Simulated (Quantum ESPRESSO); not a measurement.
# The (001) face of hcp Zr (6-atom slab): surface electronic structure, part 5 of 5

Wanted: the bands by layer, the work function or ionisation potential, and valence spectra of the (001) face of hcp Zr (6-atom slab).

Quantum ESPRESSO 7.5; DFT, PBEsol, plane waves, ultrasoft GBRV pseudopotentials, scalar-relativistic.

So far, work function, upper face (eV): step 5 (planar potential and vacuum level) 4.25.

## (7) Other settings: self-consistent run

Against step 4, at the same geometry, the k-mesh changes.

This step: DFT, PBEsol, plane waves, ultrasoft GBRV pseudopotentials, scalar-relativistic; changed: K_POINTS = [8, 8, 1] (Quantum ESPRESSO 7.5).

Other settings are tried.

scf.in

```
&control
  calculation = 'scf'
  prefix = 'pes'
  outdir = './tmp'
  pseudo_dir = './pp'
  tprnfor = .true.
/
&system
  ibrav = 0
  nat = 6
  ntyp = 1
  ecutwfc = 40.0
  ecutrho = 200.0
  occupations = 'smearing'
  nbnd = 45
  smearing = 'fd'
  degauss = 0.00367
/
&electrons
  conv_thr = 3.6e-08
  mixing_beta = 0.3
  electron_maxstep = 120
  mixing_mode = 'local-TF'
/
ATOMIC_SPECIES
Zr 91.2240 zr_pbesol_v1.uspp.F.UPF
CELL_PARAMETERS angstrom
 3.232000070 0.000000000 0.000000000
 -1.616000040 2.798992860 0.000000000
 0.000000000 0.000000000 25.867500030
ATOMIC_POSITIONS crystal
Zr 0.333333330 0.666666670 0.740909470
Zr 0.666666670 0.333333330 0.649019880
Zr 0.333333330 0.666666670 0.549743890
Zr 0.666666670 0.333333330 0.450256110
Zr 0.333333330 0.666666670 0.350980120
Zr 0.666666670 0.333333330 0.259090530
K_POINTS automatic
8 8 1 0 0 0
```

On the command line:

```
OMP_NUM_THREADS=1 mpirun -n 4 pw.x -nk 4 -in scf.in > scf.out
```

Output:

```text
[banner, memory and clock lines left out]
Program PWSCF v.7.5 starts

          URL

     Message from routine setup:
     using ibrav=0 with symmetry is DISCOURAGED, use correct ibrav instead

     G-vector sticks info

     bravais-lattice index     =            0
     lattice parameter (alat)  =       6.1076  a.u.
     unit-cell volume          =    1579.1530 (a.u.)^3
     number of atoms/cell      =            6
     number of atomic types    =            1
     number of electrons       =        72.00
     number of Kohn-Sham states=           45
     kinetic-energy cutoff     =      40.0000  Ry
     charge density cutoff     =     200.0000  Ry
     scf convergence threshold =      3.6E-08
     mixing beta               =       0.3000
     number of iterations used =            8  local-TF  mixing
     Exchange-correlation= SLA  PW   PSX  PSC
                           (   1   4  10   8   0   0   0)

     celldm(1)=   6.107595  celldm(2)=   0.000000  celldm(3)=   0.000000
     celldm(4)=   0.000000  celldm(5)=   0.000000  celldm(6)=   0.000000

     crystal axes: (cart. coord. in units of alat)
               a(1) = (   1.000000   0.000000   0.000000 )
               a(2) = (  -0.500000   0.866025   0.000000 )
               a(3) = (   0.000000   0.000000   8.003558 )

     reciprocal axes: (cart. coord. in units 2 pi/alat)
               b(1) = (  1.000000  0.577351 -0.000000 )
               b(2) = (  0.000000  1.154701  0.000000 )
               b(3) = (  0.000000 -0.000000  0.124944 )

     PseudoPot. # 1 for Zr read from file:
     ./pp/zr_pbesol_v1.uspp.F.UPF
     Pseudo is Ultrasoft + core correction, Zval = 12.0
     Generated by new atomic code, or converted to UPF format
     Using radial grid of  887 points,  6 beta functions with:
                l(1) =   0
                l(2) =   0
                l(3) =   1
                l(4) =   1
                l(5) =   2
                l(6) =   2
     Q(r) pseudized with  6 coefficients,  rinner =    1.200   1.200   1.200
                                                       1.200   1.200

     atomic species   valence    mass     pseudopotential
     Zr               12.00    91.22400     Zr( 1.00)

     12 Sym. Ops., with inversion, found

   Cartesian axes

     site n.     atom                  positions (alat units)
         1        Zr     tau(   1) = (  -0.0000000   0.5773500   5.9299119  )
         2        Zr     tau(   2) = (   0.5000000   0.2886750   5.1944683  )
         3        Zr     tau(   3) = (  -0.0000000   0.5773500   4.3999071  )
         4        Zr     tau(   4) = (   0.5000000   0.2886750   3.6036509  )
         5        Zr     tau(   5) = (  -0.0000000   0.5773500   2.8090897  )
         6        Zr     tau(   6) = (   0.5000000   0.2886750   2.0736461  )

     number of k points=    10  Fermi-Dirac smearing, width (Ry)=  0.0037
                       cart. coord. in units 2pi/alat
        k(    1) = (   0.0000000   0.0000000   0.0000000), wk =   0.0312500
        k(    2) = (   0.0000000   0.1443376   0.0000000), wk =   0.1875000
        k(    3) = (   0.0000000   0.2886753   0.0000000), wk =   0.1875000
        k(    4) = (   0.0000000   0.4330129   0.0000000), wk =   0.1875000
        k(    5) = (   0.0000000  -0.5773505   0.0000000), wk =   0.0937500
        k(    6) = (   0.1250000   0.2165065   0.0000000), wk =   0.1875000
        k(    7) = (   0.1250000   0.3608441   0.0000000), wk =   0.3750000
        k(    8) = (   0.1250000   0.5051817   0.0000000), wk =   0.3750000
        k(    9) = (   0.2500000   0.4330129   0.0000000), wk =   0.1875000
        k(   10) = (   0.2500000   0.5773505   0.0000000), wk =   0.1875000

     Dense  grid:    75443 G-vectors     FFT dimensions: (  27,  27, 225)

     Smooth grid:    54077 G-vectors     FFT dimensions: (  25,  25, 200)

     Check: negative core charge=   -0.000001

     Initial potential from superposition of free atoms

     starting charge      71.9882, renormalised to      72.0000

     negative rho (up, down):  3.590E-01 0.000E+00
     Starting wfcs are   78 randomized atomic wfcs

     per-process dynamical memory:    65.7 Mb

     Self-consistent Calculation

     iteration #  1     ecut=    40.00 Ry     beta= 0.30
     Davidson diagonalization with overlap
     ethr =  1.00E-02,  avg # of iterations =  2.0

     negative rho (up, down):  3.584E-01 0.000E+00

     total energy              =    -594.73806992 Ry
     estimated scf accuracy    <       4.90175671 Ry

     iteration #  2     ecut=    40.00 Ry     beta= 0.30
     Davidson diagonalization with overlap
     ethr =  6.81E-03,  avg # of iterations =  1.0

     negative rho (up, down):  3.583E-01 0.000E+00

     total energy              =    -594.59427312 Ry
     estimated scf accuracy    <       2.09037125 Ry

     iteration #  3     ecut=    40.00 Ry     beta= 0.30
     Davidson diagonalization with overlap
     ethr =  2.90E-03,  avg # of iterations =  1.3

     negative rho (up, down):  3.613E-01 0.000E+00

     total energy              =    -594.63629078 Ry
     estimated scf accuracy    <       0.24640851 Ry

     iteration #  4     ecut=    40.00 Ry     beta= 0.30
     Davidson diagonalization with overlap
     ethr =  3.42E-04,  avg # of iterations =  1.9

     negative rho (up, down):  3.633E-01 0.000E+00

     total energy              =    -594.61753748 Ry
     estimated scf accuracy    <       0.83774474 Ry

     iteration #  5     ecut=    40.00 Ry     beta= 0.30
     Davidson diagonalization with overlap
     ethr =  3.42E-04,  avg # of iterations =  3.7

     negative rho (up, down):  3.632E-01 0.000E+00

     total energy              =    -594.64249495 Ry
     estimated scf accuracy    <       0.04186006 Ry

     iteration #  6     ecut=    40.00 Ry     beta= 0.30
     Davidson diagonalization with overlap
     ethr =  5.81E-05,  avg # of iterations =  3.0

     negative rho (up, down):  3.661E-01 0.000E+00

     total energy              =    -594.64861765 Ry
     estimated scf accuracy    <       0.28202676 Ry

     iteration #  7     ecut=    40.00 Ry     beta= 0.30
     Davidson diagonalization with overlap
     ethr =  5.81E-05,  avg # of iterations =  1.0

     negative rho (up, down):  3.660E-01 0.000E+00

     total energy              =    -594.65436044 Ry
     estimated scf accuracy    <       0.17352099 Ry

     iteration #  8     ecut=    40.00 Ry     beta= 0.30
     Davidson diagonalization with overlap
     ethr =  5.81E-05,  avg # of iterations =  1.0

     negative rho (up, down):  3.658E-01 0.000E+00

     total energy              =    -594.64960689 Ry
     estimated scf accuracy    <       0.30440083 Ry

     iteration #  9     ecut=    40.00 Ry     beta= 0.30
     Davidson diagonalization with overlap
     ethr =  5.81E-05,  avg # of iterations =  1.0

     negative rho (up, down):  3.656E-01 0.000E+00

     total energy              =    -594.63971736 Ry
     estimated scf accuracy    <       0.23126513 Ry

     iteration # 10     ecut=    40.00 Ry     beta= 0.30
     Davidson diagonalization with overlap
     ethr =  5.81E-05,  avg # of iterations =  1.9

     negative rho (up, down):  3.636E-01 0.000E+00

     total energy              =    -594.64010430 Ry
     estimated scf accuracy    <       0.03124817 Ry

     iteration # 11     ecut=    40.00 Ry     beta= 0.30
     Davidson diagonalization with overlap
     ethr =  4.34E-05,  avg # of iterations =  2.7

     negative rho (up, down):  3.649E-01 0.000E+00

     total energy              =    -594.64219435 Ry
     estimated scf accuracy    <       0.01667563 Ry

     iteration # 12     ecut=    40.00 Ry     beta= 0.30
     Davidson diagonalization with overlap
     ethr =  2.32E-05,  avg # of iterations =  1.1

     negative rho (up, down):  3.651E-01 0.000E+00

     total energy              =    -594.64216353 Ry
     estimated scf accuracy    <       0.00528118 Ry

     iteration # 13     ecut=    40.00 Ry     beta= 0.30
     Davidson diagonalization with overlap
     ethr =  7.33E-06,  avg # of iterations =  2.4

     negative rho (up, down):  3.654E-01 0.000E+00

     total energy              =    -594.64243225 Ry
     estimated scf accuracy    <       0.00017431 Ry

     iteration # 14     ecut=    40.00 Ry     beta= 0.30
     Davidson diagonalization with overlap
     ethr =  2.42E-07,  avg # of iterations =  4.6

     negative rho (up, down):  3.652E-01 0.000E+00

     total energy              =    -594.64247168 Ry
     estimated scf accuracy    <       0.00001221 Ry

     iteration # 15     ecut=    40.00 Ry     beta= 0.30
     Davidson diagonalization with overlap
     ethr =  1.70E-08,  avg # of iterations =  3.5

     negative rho (up, down):  3.652E-01 0.000E+00

     total energy              =    -594.64247886 Ry
     estimated scf accuracy    <       0.00001988 Ry

     iteration # 16     ecut=    40.00 Ry     beta= 0.30
     Davidson diagonalization with overlap
     ethr =  1.70E-08,  avg # of iterations =  2.2

     negative rho (up, down):  3.654E-01 0.000E+00

     total energy              =    -594.64248204 Ry
     estimated scf accuracy    <       0.00000159 Ry

     iteration # 17     ecut=    40.00 Ry     beta= 0.30
     Davidson diagonalization with overlap
     ethr =  2.21E-09,  avg # of iterations =  4.9

     negative rho (up, down):  3.653E-01 0.000E+00

     total energy              =    -594.64248146 Ry
     estimated scf accuracy    <       0.00001937 Ry

     iteration # 18     ecut=    40.00 Ry     beta= 0.30
     Davidson diagonalization with overlap
     ethr =  2.21E-09,  avg # of iterations =  4.1

     negative rho (up, down):  3.653E-01 0.000E+00

     total energy              =    -594.64248239 Ry
     estimated scf accuracy    <       0.00000020 Ry

     iteration # 19     ecut=    40.00 Ry     beta= 0.30
     Davidson diagonalization with overlap
     ethr =  2.72E-10,  avg # of iterations =  3.6

     negative rho (up, down):  3.653E-01 0.000E+00

     total energy              =    -594.64248246 Ry
     estimated scf accuracy    <       0.00000015 Ry

     iteration # 20     ecut=    40.00 Ry     beta= 0.30
     Davidson diagonalization with overlap
     ethr =  2.14E-10,  avg # of iterations =  1.2

     negative rho (up, down):  3.653E-01 0.000E+00

     End of self-consistent calculation

          k = 0.0000 0.0000 0.0000 (  6759 PWs)   bands (ev):

   -42.1194 -42.1193 -41.9477 -41.8744 -41.7460 -41.7410 -20.5743 -20.5233
   -20.2993 -19.9537 -19.7815 -19.7815 -19.7814 -19.7814 -19.6271 -19.6271
   -19.6152 -19.5607 -19.5607 -19.5011 -19.4540 -19.4540 -19.4487 -19.4487
     1.2592   1.7742   2.4842   3.1739   3.5480   3.6765   6.5438   6.6532
     7.1264   7.2961   7.3858   7.3862   7.3881   7.3881   7.4975   7.4975
     7.5466   7.5468   7.7062   7.8727   7.8727

          k = 0.0000 0.1443 0.0000 (  6737 PWs)   bands (ev):

   -42.1054 -42.1053 -41.9320 -41.8632 -41.7360 -41.7318 -20.5339 -20.4946
   -20.2911 -20.0024 -19.9041 -19.8710 -19.8088 -19.8086 -19.7199 -19.6947
   -19.6573 -19.5828 -19.5740 -19.5415 -19.5297 -19.5018 -19.4730 -19.4659
     1.6832   2.1838   2.8762   3.5706   3.9545   4.0659   6.2542   6.3051
     6.6958   6.7953   6.8473   7.0587   7.1522   7.5076   7.5837   7.6545
     7.6851   7.7215   7.7820   7.8709   7.8882

          k = 0.0000 0.2887 0.0000 (  6721 PWs)   bands (ev):

   -42.0712 -42.0712 -41.8928 -41.8367 -41.7120 -41.7096 -20.4434 -20.4375
   -20.2948 -20.1980 -20.1483 -20.0601 -19.9383 -19.8740 -19.8735 -19.8700
   -19.7378 -19.7266 -19.6691 -19.6369 -19.5704 -19.5505 -19.5194 -19.5082
     2.7414   3.1418   3.6977   4.2969   4.6865   4.7270   5.5329   5.7642
     5.9456   6.0912   6.2885   6.5792   6.6109   7.0546   7.4013   7.5676
     7.7216   7.8506   7.9269   7.9374   8.2955

          k = 0.0000 0.4330 0.0000 (  6758 PWs)   bands (ev):

   -42.0368 -42.0368 -41.8500 -41.8124 -41.6884 -41.6876 -20.4690 -20.4582
[...]
7.7543   7.9083   8.0331   8.0663   8.4475

          k = 0.0000-0.5774 0.0000 (  6756 PWs)   bands (ev):

[...]
8.1094   8.2965   8.4190   8.4814   8.7471

          k = 0.1250 0.2165 0.0000 (  6716 PWs)   bands (ev):

[...]
7.7749   7.7883   8.0670   8.1925   8.2190

          k = 0.1250 0.3608 0.0000 (  6742 PWs)   bands (ev):

[...]
7.6478   7.7269   7.8678   7.9558   8.3075

          k = 0.1250 0.5052 0.0000 (  6746 PWs)   bands (ev):

[...]
7.7020   7.9448   8.0124   8.2572   8.5851

          k = 0.2500 0.4330 0.0000 (  6762 PWs)   bands (ev):

[...]
-19.9277 -19.9046 -19.8286 -19.7406 -19.6882 -19.6536 -19.6335 -19.6012
     4.5928   4.5962   4.6800   4.7520   4.7939   5.3409   5.4665   5.5313
     5.7685   5.8692   6.1219   6.3682   6.3889   6.8081   6.9200   7.0081
     7.2198   7.4717   7.5966   8.0673   8.2870

          k = 0.2500 0.5774 0.0000 (  6784 PWs)   bands (ev):

   -42.0124 -42.0124 -41.8126 -41.8019 -41.6719 -41.6719 -20.4212 -20.4146
   -20.3734 -20.3541 -20.2813 -20.2313 -20.1866 -20.1845 -20.0914 -19.9879
   -19.9703 -19.9215 -19.8464 -19.8188 -19.7138 -19.6901 -19.6359 -19.6195
     4.6206   4.6605   4.8082   5.0834   5.2369   5.2439   5.4569   5.5102
     5.6726   5.9847   6.0352   6.5371   6.5607   6.8682   6.9993   7.0487
     7.0497   7.3256   7.3513   8.5020   8.6734

     the Fermi energy is     6.7441 ev

!    total energy              =    -594.64248244 Ry
     estimated scf accuracy    <       0.00000004 Ry
     smearing contrib. (-TS)   =      -0.00408313 Ry
     internal energy E=F+TS    =    -594.63839931 Ry

     The total energy is F=E-TS. E is the sum of the following terms:
     one-electron contribution =   -3027.36055000 Ry
     hartree contribution      =    1521.90923837 Ry
     xc contribution           =    -105.80630966 Ry
     ewald contribution        =    1016.61922199 Ry

     convergence has been achieved in  20 iterations

     negative rho (up, down):  3.653E-01 0.000E+00

     Forces acting on atoms (cartesian axes, Ry/au):

     atom    1 type  1   force =     0.00000000   -0.00000000    0.00080459
     atom    2 type  1   force =     0.00000000    0.00000000   -0.00065560
     atom    3 type  1   force =     0.00000000    0.00000000   -0.00454442
     atom    4 type  1   force =    -0.00000000   -0.00000000    0.00454442
     atom    5 type  1   force =     0.00000000   -0.00000000    0.00065560
     atom    6 type  1   force =     0.00000000   -0.00000000   -0.00080459

     Total force =     0.006592     Total SCF correction =     0.000995
     SCF correction compared to forces is large: reduce conv_thr to get better values

     XML data file, charge density, pseudopotentials, collected wavefunctions

                                        0.00s GPU  (     239 calls)
```

Run time: 1.8 min. Hardware: 4 MPI ranks of AMD EPYC (Zen 3), shared host.

Residual by cycle:

cycle, log10 residual and a bar from the least value:
```
        1        1.8 ##############################
        3        0.5 #########################
        4        1.1 ###########################
        6        0.6 #########################
        8        0.6 ##########################
       10       -0.4 ######################
       11       -0.6 #####################
       13       -2.6 #############
       15       -3.6 ##########
       17       -3.6 ##########
       18       -5.6 ###
       20       -6.3
```

The run finished with changed settings (K_POINTS = [8, 8, 1]); it serves as a test.

## (8) Other settings: planar potential

pp.x writes the bare plus Hartree potential and average.x takes its planar mean, whose flat part in the vacuum is the vacuum level.

pp.in

```
&inputpp
  prefix = 'pes'
  outdir = './tmp'
  filplot = 'v.dat'
  plot_num = 11
/
```

average.in

```
1
v.dat
1.0
400
3
3.779
```

On the command line:

```
OMP_NUM_THREADS=1 pp.x -in pp.in > pp.out
OMP_NUM_THREADS=1 average.x < average.in > average.out
```

Output:

```text
[banner, memory and clock lines left out]
Program POST-PROC v.7.5 starts

          URL

     ./tmp/pes.save/

     IMPORTANT: XC functional enforced from input :
     Exchange-correlation= PBESOL
                           (   1   4  10   8   0   0   0)
     Any further DFT definition will be discarded
     Please, verify this is what you really want

     G-vector sticks info

     Check: negative core charge=   -0.000001

     negative rho (up, down):  3.653E-01 0.000E+00

     Calling punch_plot, plot_num =  11
     Writing data to file  v.dat
     Message from routine chdens:
     namelist plot not found or invalid, exiting
```

Run time: 7 s. Hardware: 1 MPI rank.

The run finished with changed settings (K_POINTS = [8, 8, 1]); it serves as a test.

## (9) Results

```yaml
work_function: 4.25 eV
states_held_at_the_top: 0.12 eV at K (49 % on each face); 0.13 eV at K (49 % on each face); -0.85 eV at K (50 % on each face)
```

What this shows: The Fermi level of the (001) face of hcp Zr (6-atom slab) lies 4.25 eV below the vacuum. 3 levels of weight over 0.3 between −3.0 and 1.3 eV at the labelled points keep to the outer layers (over 36 % in the top region, under 6 % in the middle), as surface states do (in so thin a slab a quantum-well level with a node in the middle can look the same); of these the nearest to the zero is at 0.12 eV (K), an empty state that only inverse or two-photon photoemission would see. Small or evenly spaced maxima in the DOS and spectra can be ripples of the k-mesh or the slab's few quantum-well levels. The slab's own atoms span 12.5 Å, so bulk bands appear as a few quantum-well levels, and states of the two faces can mix.

[Logs are printed without paths, hosts, clocks, repeated set-up lines and the standing remarks that a program may print on its own settings, such as how far it seeks lower states.]

[Hosts, paths, dates, database ids (printed as entryN), source tags and the programs' standing remarks are cut or masked in the printed files.]

[Maps of the electrostatic potential energy from the unnamed code leave out the sawtooth potential of an applied field or a dipole correction, so their vacuum need not be flat; work functions include it.]
